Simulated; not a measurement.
The crystal is Te2Mo (layers cut from the bulk crystal).

The cell holds 9 atoms: 6 Te and 3 Mo. Its edges and angles: a = 3.438 Å, b = 3.438 Å, c = 57.100 Å, α = 90.0°, β = 90.0°, γ = 120.0°. It derives from Te2Mo. Regions: layer 1, 3 atoms (2 Te and 1 Mo); layer 2, 3 atoms (2 Te and 1 Mo); layer 3, 3 atoms (2 Te and 1 Mo). Vacuum lies along c.

```xyz
9
Lattice="3.4376 0.0000 0.0000 -1.7188 2.9770 0.0000 0.0000 0.0000 57.1000" Properties=species:S:1:pos:R:3
Te    0.0000    1.9847   20.0685
Mo    1.7188    0.9923   21.8831
Te    0.0000    1.9847   23.7017
Te    1.7188    0.9923   26.7357
Mo    0.0000    1.9847   28.5500
Te    1.7188    0.9923   30.3643
Te    0.0000    1.9847   33.3983
Mo    1.7188    0.9923   35.2169
Te    0.0000    1.9847   37.0315
```

The structure was relaxed with PBEsol-D3(BJ). At the settings of the band run the largest force is still 0.12 eV/Å. The runs that relaxed it are not among those shown. Spin-orbit coupling is left out unless a run names it.

Gaps computed with an electronic-structure code without a self-energy: PBEsol 0.53 eV and PBEsol+SOC 0.55 eV.

Q: Estimate the G0W0@PBEsol gap with 6×6×1 mesh, 777 empty bands, screening to 70 eV, PAW set soft_1 files.

About 0.90 eV: on its mesh the run moves the gap from 0.67 eV by +0.22 eV. Bands and cutoff are finite, so the gap is not at the basis limit. The miss can reach some tenths of an eV and take either sign; the mesh is an error of its own. The mesh in the plane is coarse for a sheet; gap and any exciton binding can still move on denser ones. The many-body steps are scalar-relativistic: spin-orbit coupling is not in them.

Run times and hardware (Te2Mo, 9 atoms, k-mesh 6×6×1, cutoff 420 eV), all on 1 × NVIDIA H100 80GB HBM3 (shared by up to 6 runs) with 2 threads of AMD EPYC 7R13 (Zen 3), shared host:

| run | level | empty bands | screening cutoff | frequencies | wall time |
| --- | --- | --- | --- | --- | --- |
| SCF and bands | PBEsol | – | – | – | 8 s |
| G0W0 | PBEsol | 777 | 70 eV | contour deformation | 47 s |
| SCF and bands | PBEsol, spin-orbit | – | – | – | 9.8 s |

[Paths, hosts, dates, memory and timing lines, banners, echoed tables and standing remarks are left out of the program output.]

[Logs are printed without paths, hosts, clocks, repeated set-up lines and the standing remarks that a program may print on its own settings, such as how far it seeks lower states.]

[Runs of the session that timed out or met a known fault of the program may be left out.]

[Cells called generated may have been cut or substituted from an entry of the Crystallography Open Database or the Materials Project.]

[Hosts, paths, dates, database ids (printed as entryN), source tags and the programs' standing remarks are cut or masked in the printed files.]
